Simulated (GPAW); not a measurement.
Ga2O3 (C2/m), treated twice.

It takes space group C2/m (No. 12, monoclinic). The conventional cell has a = 12.214 Å, b = 3.037 Å, c = 5.798 Å, α = 90.00°, β = 103.83°, γ = 90.00°. Ga has 4 O at 1.83 to 1.86 Å nearest. Ga has 6 O at 1.94 to 2.07 Å nearest. O has 3 Ga at 1.83 to 1.94 Å nearest. O has 4 Ga at 1.86 to 2.07 Å nearest. Nearest to O lie 3 Ga at 1.83 to 1.94 Å. Farther neighbours and most contacts between anions are not listed.

```
Ga O
1.0
     6.10700   -1.51855    0.00000
     6.10700    1.51855    0.00000
    -1.38599    0.00000    5.63001
Ga O
4 6
Direct
  0.09050 0.09050 0.79460
  0.90950 0.90950 0.20540
  0.65866 0.65866 0.31402
  0.34134 0.34134 0.68598
  0.16450 0.16450 0.10980
  0.83550 0.83550 0.89020
  0.17330 0.17330 0.56320
  0.82670 0.82670 0.43680
  0.49590 0.49590 0.25660
  0.50410 0.50410 0.74340
```

The cell and positions come from the Crystallography Open Database and are kept as given unless a step says otherwise.

The first (GPAW, G0W0 on PBE, PAW, 4×4×4 mesh, 124 bands, screening to 65 eV, Godby-Needs plasmon pole) moved the gap on the mesh from 2.43 eV to 4.35 eV.

**Question.** What gap does the second give (GPAW, G0W0 with rALDA vertex on PBE, PAW, 4×4×4 mesh, 57 bands, screening to 39 eV, Godby-Needs plasmon pole)?

4.81 eV, that is +0.46 eV from the first. 

These stock PAW sets were not made for GW; the filled d or f shell of Ga lies in the frozen core, which bears on start and correction.

In the G0W0 with rALDA vertex run levels were corrected at 2 k points alone, so a gap called «on the mesh» is the least over those, and an edge elsewhere would be missed.

Measured cost of this study's runs, whether or not they are used above (GPAW, PBE, Ga2O3, 10 atoms, k-mesh 4×4×4, cutoff 600 eV), all on 4 MPI ranks of Arm Neoverse V1, shared host:

| run | bands | screening cutoff | frequencies | wall time |
| --- | --- | --- | --- | --- |
| states at fixed density | 134 | – | – | 2.5 min |
| GW | 124 | 65 eV | plasmon pole | 24 min |
| GW | 57 | 39 eV | plasmon pole | 7.4 min |

Each time is that of one step. Some steps read the files of earlier runs, which need not all be listed here.

[Paths, hosts, dates, memory and timing lines, banners, echoed tables and standing remarks are left out of the program output.]

[Logs are printed without paths, hosts, clocks, repeated set-up lines and the standing remarks that a program may print on its own settings, such as how far it seeks lower states.]

[Runs of the session that timed out or met a known fault of the program may be left out.]

[Hosts, paths, dates, database ids (printed as entryN), source tags and the programs' standing remarks are cut or masked in the printed files.]
